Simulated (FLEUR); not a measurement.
**E(M) of FeAgO2**

Wanted: E(M) for FeAgO2, with its minima.

Method: PBE; all-electron FLAPW, Dirac cores, scalar-relativistic bands, in FLEUR MaX-R8.1.

This is a report of a sequence of runs, with most program output left out.

### Step 1. Starting point

It takes space group R-3m (No. 166, trigonal). Conventional cell: a = 3.039 Å, b = 3.039 Å, c = 18.590 Å, α = 90.00°, β = 90.00°, γ = 120.00°. Nearest to Fe lie 6 O at 2.04 Å. Nearest to Ag lie 2 O at 2.07 Å. O has 3 Fe at 2.04 Å and 1 Ag at 2.07 Å nearest. Farther neighbours and most contacts between anions are not listed.

Structure file:

```
Fe Ag O
1.0
     1.51955    0.87731    6.19667
    -1.51955    0.87731    6.19667
     0.00000   -1.75463    6.19667
Fe Ag O
1 1 2
Direct
  0.50000 0.50000 0.50000
  0.00000 0.00000 0.00000
  0.11120 0.11120 0.11120
  0.88880 0.88880 0.88880
```

### Step 2. The free run

The free run tells which range of moments is worth scanning.

inpgen writes inp.xml from crystal.txt; cutoffs, mixing, functional, smearing and local orbitals are then set in the file. The k list default-1 (kpts.xml, not shown) is a Γ-centred 8×8×8 mesh; where the ranks do not divide the number of points, some are split in two of half the weight.

Input file inp.xml:

```
<?xml version="1.0" encoding="UTF-8" standalone="no"?>
<fleurInput fleurInputVersion="0.39">
   <comment>
      FeAgO2
   </comment>
   <calculationSetup>
      <cutoffs Kmax="4.4" Gmax="13.2" GmaxXC="13.2" numbands="0"/>
      <scfLoop itmax="90" minDistance="0.00002" maxIterBroyd="15" imix="Anderson" alpha="0.05" precondParam="0.0" spinf="2.0" sdNocoIR="T"/>
      <coreElectrons ctail="T" frcor="F" kcrel="0" coretail_lmax="0"/>
      <xcFunctional name="pbe" relativisticCorrections="F"/>
      <magnetism jspins="2"/>
      <soc l_soc="F" theta="0.0" phi="0.0" spav="F"/>
      <expertModes spex="0" secvar="F"/>
      <geometryOptimization l_f="F" forcealpha="1.0" forcemix="BFGS" epsdisp="0.00001" epsforce="0.00001"/>
      <ldaU l_linMix="F" mixParam="0.05" spinf="1.0"/>
   </calculationSetup>
   <cell>
      <bzIntegration valenceElectrons="45.0" mode="hist" fermiSmearingEnergy="0.00293995">
         <kPointListSelection listName="default-1"/>
         <xi:include xmlns:xi="http://www.w3.org/2001/XInclude" href="kpts.xml"> </xi:include>
      </bzIntegration>
      <xi:include xmlns:xi="http://www.w3.org/2001/XInclude" href="sym.xml"> </xi:include>
      <bulkLattice scale="1.0">
         <bravaisMatrix>
            <row-1>    2.8715333326170325     1.6578805425142364    11.7100028855009892</row-1>
            <row-2>   -2.8715333326170325     1.6578805425142364    11.7100028855009892</row-2>
            <row-3>    0.0000000000000000    -3.3157610851985480    11.7100028854820923</row-3>
         </bravaisMatrix>
      </bulkLattice>
   </cell>
   <atomSpecies>
      <species name="Iron (Fe) 4.001" element="Fe" atomicNumber="26">
         <mtSphere radius="2.4" gridPoints="793" logIncrement="0.015"/>
         <atomicCutoffs lmax="10" lnonsphr="8"/>
         <electronConfig flipSpins="F">
            <coreConfig>(1s1/2) (2s1/2) (2p1/2) (2p3/2)</coreConfig>
            <valenceConfig>(3s1/2) (3p1/2) (3p3/2) (4s1/2) (3d3/2) (3d5/2)</valenceConfig>
            <stateOccupation state="(3d3/2)" spinUp="2.0" spinDown="0.4"/>
            <stateOccupation state="(3d5/2)" spinUp="3.0" spinDown="0.6"/>
         </electronConfig>
         <energyParameters s="4" p="4" d="3" f="4"/>
         <lo type="SCLO" l="0" n="3" eDeriv="0"/>
         <lo type="SCLO" l="1" n="3" eDeriv="0"/>
      </species>
      <species name="Silver (Ag)" element="Ag" atomicNumber="47">
         <mtSphere radius="2.45" gridPoints="811" logIncrement="0.016"/>
         <atomicCutoffs lmax="10" lnonsphr="8"/>
         <electronConfig flipSpins="F">
            <coreConfig>(1s1/2) (2s1/2) (2p1/2) (2p3/2) (3s1/2) (3p1/2) (3p3/2) (4s1/2) (3d3/2) (3d5/2)</coreConfig>
            <valenceConfig>(4p1/2) (4p3/2) (5s1/2) (4d3/2) (4d5/2)</valenceConfig>
            <stateOccupation state="(5s1/2)" spinUp="0.500000" spinDown="0.500000"/>
         </electronConfig>
         <energyParameters s="5" p="5" d="4" f="4"/>
         <lo type="SCLO" l="1" n="4" eDeriv="0"/>
      </species>
      <species name="Oxygen (O)" element="O" atomicNumber="8">
         <mtSphere radius="1.35" gridPoints="447" logIncrement="0.023"/>
         <atomicCutoffs lmax="6" lnonsphr="4"/>
         <electronConfig flipSpins="F">
            <coreConfig>(1s1/2)</coreConfig>
            <valenceConfig>(2s1/2) (2p1/2) (2p3/2)</valenceConfig>
            <stateOccupation state="(2p1/2)" spinUp="0.666667" spinDown="0.666667"/>
            <stateOccupation state="(2p3/2)" spinUp="1.333333" spinDown="1.333333"/>
         </electronConfig>
         <energyParameters s="2" p="2" d="3" f="4"/>
      </species>
   </atomSpecies>
   <atomGroups>
      <atomGroup species="Iron (Fe) 4.001">
         <relPos label="                   1">1.000/2.000 1.000/2.000 1.000/2.000</relPos>
         <force calculate="T" relaxXYZ="TTT"/>
      </atomGroup>
      <atomGroup species="Silver (Ag)">
         <relPos label="                   2">.0000000000 .0000000000 .0000000000</relPos>
         <force calculate="T" relaxXYZ="TTT"/>
      </atomGroup>
      <atomGroup species="Oxygen (O)">
         <relPos label="                   3">.1112000000 .1112000000 .1112000000</relPos>
         <relPos label="                   4">-.1112000000 -.1112000000 -.1112000000</relPos>
         <force calculate="T" relaxXYZ="TTT"/>
      </atomGroup>
   </atomGroups>
   <output dos="F" band="F" slice="F">
      <bandDOS minEnergy="-.5*Htr" maxEnergy="0.5*Htr" sigma="0.015" storeEVData="T"/>
      <plotting iplot="0" polar="F">
         <plot TwoD="T" vec1="  1.0  0.0  0.0" vec2="  0.0  1.0  0.0" vec3="  0.0  0.0  1.0" zero="  0.0  0.0  0.0" file="plot"/>
      </plotting>
      <moessbauerParams electricFieldGradient="F" isomerShift="F" coreHyperfine="F" valenceHyperfine="F"/>
   </output>
</fleurInput>
```

Input file crystal.txt:

```
FeAgO2
&input film=F cartesian=F /
1.51954999999  0.87731260151  6.19666666670
-1.51954999999  0.87731260151  6.19666666670
0.00000000000  -1.75462520311  6.19666666669
1.8897261246
1.0 1.0 1.0

4
26 0.50000000000  0.50000000000  0.50000000000 : 4.001
47 0.00000000000  0.00000000000  0.00000000000
8 0.11120000000  0.11120000000  0.11120000000
8 0.88880000000  0.88880000000  0.88880000000

&kpt div1=8 div2=8 div3=8 gamma=T /
```

The run is started by

```
> OMP_NUM_THREADS=1 inpgen -f crystal.txt > inpgen.log  # inp.xml is then edited as shown
> OMP_NUM_THREADS=1 mpirun -n 4 fleur_MPI > fleur.log
```

Wall time 3.3 min (4 MPI ranks of Arm Neoverse V1, shared host); peak memory 0.35 GiB; 13 min of CPU time.

Spin moment in the muffin-tin sphere by atom:

| atom | spin moment in the muffin-tin sphere (μB) |
| --- | --- |
| Fe1 | 3.84 |
| Ag2 | 0.07 |
| O3 | 0.22 |
| O4 | 0.22 |

Numbers from this step:

* free energy: -183420.1706 eV
* program's band gap on this mesh (in a metal only a level spacing): 0.002054 eV
* magnetization: 4.533 μB
* final state: ferromagnetic

After 36 cycles the largest moment stands at 3.84 μB.

### Step 3. No spin polarisation

inp.xml, as its differences from that of step 2:

```diff
@@ -10,3 +10,3 @@
       <xcFunctional name="pbe" relativisticCorrections="F"/>
-      <magnetism jspins="2"/>
+      <magnetism jspins="1"/>
       <soc l_soc="F" theta="0.0" phi="0.0" spav="F"/>
@@ -31,3 +31,3 @@
    <atomSpecies>
-      <species name="Iron (Fe) 4.001" element="Fe" atomicNumber="26">
+      <species name="Iron (Fe)" element="Fe" atomicNumber="26">
          <mtSphere radius="2.4" gridPoints="793" logIncrement="0.015"/>
@@ -37,4 +37,4 @@
             <valenceConfig>(3s1/2) (3p1/2) (3p3/2) (4s1/2) (3d3/2) (3d5/2)</valenceConfig>
-            <stateOccupation state="(3d3/2)" spinUp="2.0" spinDown="0.4"/>
-            <stateOccupation state="(3d5/2)" spinUp="3.0" spinDown="0.6"/>
+            <stateOccupation state="(3d3/2)" spinUp="1.200000" spinDown="1.200000"/>
+            <stateOccupation state="(3d5/2)" spinUp="1.800000" spinDown="1.800000"/>
          </electronConfig>
@@ -68,3 +68,3 @@
    <atomGroups>
-      <atomGroup species="Iron (Fe) 4.001">
+      <atomGroup species="Iron (Fe)">
          <relPos label="                   1">1.000/2.000 1.000/2.000 1.000/2.000</relPos>
```

crystal.txt, as its differences from that of step 2:

```diff
@@ -9,3 +9,3 @@
 4
-26 0.50000000000  0.50000000000  0.50000000000 : 4.001
+26 0.50000000000  0.50000000000  0.50000000000
 47 0.00000000000  0.00000000000  0.00000000000
```

The job ended after 83 s (4 MPI ranks; peak memory 0.28 GiB; 5.5 min of CPU time).

This step gave:

```yaml
free_energy: -183419.8422 eV
program_s_band_gap_on_this_mesh_in_a_metal_only_a_level_spacing: 7.38e-4 eV
final_state: non-magnetic (no spin polarisation)
```

Its energy lies +328.4 meV a cell from the free run's.

### Step 4. Moment fixed at 4.59 μB

Two Fermi energies hold the total moment; the run starts from the free run's density.

inp.xml, as its differences from that of step 3:

```diff
@@ -10,3 +10,3 @@
       <xcFunctional name="pbe" relativisticCorrections="F"/>
-      <magnetism jspins="1"/>
+      <magnetism jspins="2" fixed_moment="4.59"/>
       <soc l_soc="F" theta="0.0" phi="0.0" spav="F"/>
@@ -31,3 +31,3 @@
    <atomSpecies>
-      <species name="Iron (Fe)" element="Fe" atomicNumber="26">
+      <species name="Iron (Fe) 4.001" element="Fe" atomicNumber="26">
          <mtSphere radius="2.4" gridPoints="793" logIncrement="0.015"/>
@@ -37,4 +37,4 @@
             <valenceConfig>(3s1/2) (3p1/2) (3p3/2) (4s1/2) (3d3/2) (3d5/2)</valenceConfig>
-            <stateOccupation state="(3d3/2)" spinUp="1.200000" spinDown="1.200000"/>
-            <stateOccupation state="(3d5/2)" spinUp="1.800000" spinDown="1.800000"/>
+            <stateOccupation state="(3d3/2)" spinUp="2.0" spinDown="0.4"/>
+            <stateOccupation state="(3d5/2)" spinUp="3.0" spinDown="0.6"/>
          </electronConfig>
@@ -68,3 +68,3 @@
    <atomGroups>
-      <atomGroup species="Iron (Fe)">
+      <atomGroup species="Iron (Fe) 4.001">
          <relPos label="                   1">1.000/2.000 1.000/2.000 1.000/2.000</relPos>
```

The run is started by

```
> OMP_NUM_THREADS=1 mpirun -n 4 fleur_MPI > fleur.log
```

Wall time 99 s (4 MPI ranks); peak memory 0.35 GiB; 6.6 min of CPU time.

Read from the output:

```
magnetization : 4.59 μB
```

Its energy lies +0.5 meV a cell from the free run's.

### Step 5. Moment fixed at 3.825 μB

inp.xml, as its differences from that of step 4:

```diff
@@ -10,3 +10,3 @@
       <xcFunctional name="pbe" relativisticCorrections="F"/>
-      <magnetism jspins="2" fixed_moment="4.59"/>
+      <magnetism jspins="2" fixed_moment="3.825"/>
       <soc l_soc="F" theta="0.0" phi="0.0" spav="F"/>
```

Elapsed: 2.6 min, on 4 MPI ranks; peak memory 0.35 GiB; 10 min of CPU time.

This step gave:

```
magnetization : 3.825 μB
```

Its energy lies +32.0 meV a cell from the free run's.

### Step 6. Moment fixed at 5.355 μB

inp.xml, as its differences from that of step 5:

```diff
@@ -10,3 +10,3 @@
       <xcFunctional name="pbe" relativisticCorrections="F"/>
-      <magnetism jspins="2" fixed_moment="3.825"/>
+      <magnetism jspins="2" fixed_moment="5.355"/>
       <soc l_soc="F" theta="0.0" phi="0.0" spav="F"/>
```

It took 2 min on 4 MPI ranks; peak memory 0.35 GiB; 7.9 min of CPU time.

This step gave:

| Quantity | Value |
| --- | --- |
| magnetization | 5.355 μB |

Its energy lies +552.5 meV a cell from the free run's.

### Step 7. All moments

The other moments were run in the same way.

Table of energy over the lowest by total spin moment:

| total spin moment (μB a cell) | energy over the lowest (meV a cell) |
| --- | --- |
| 0.00 | 328 |
| 0.77 | 214 |
| 1.53 | 152 |
| 2.29 | 149 |
| 3.06 | 95.4 |
| 3.83 | 32.0 |
| 4.53 | 0 |
| 4.59 | 0.533 |
| 5.36 | 552 |
| 6.12 | 1949 |

The moment, largest sphere moment by total spin moment:

| total spin moment (μB a cell) | moment, largest sphere moment (μB) |
| --- | --- |
| 0.00 | 0 |
| 0.77 | 0.809 |
| 1.53 | 1.56 |
| 2.29 | 2.27 |
| 3.06 | 2.90 |
| 3.83 | 3.43 |
| 4.53 | 3.84 |
| 4.59 | 3.87 |
| 5.36 | 4.10 |
| 6.12 | 4.14 |

### Step 8. Summary of results

| Quantity | Value |
| --- | --- |
| moment of the free run | 4.53 μB a cell |
| moment of the lowest point | 4.53 μB a cell |
| energy of the spinless run | 328 meV a cell over the lowest |

The lowest point lies 328 meV a cell under the spinless run, in free energy at a smearing of 0.08 eV. The point at zero is the spinless run. Opposed orders, which also have no total moment, were not run.

[Logs and program files are shortened in this print: banners, set-up blocks, solver, clock and traceback lines can be left out without a mark of their own.]

[Logs are printed without paths, hosts, clocks, repeated set-up lines and the standing remarks that a program may print on its own settings, such as how far it seeks lower states.]

[Hosts, paths, dates, database ids (printed as entryN), source tags and the programs' standing remarks are cut or masked in the printed files.]

[Where a cell is said to come from a database of computed structures, the database is the Materials Project.]
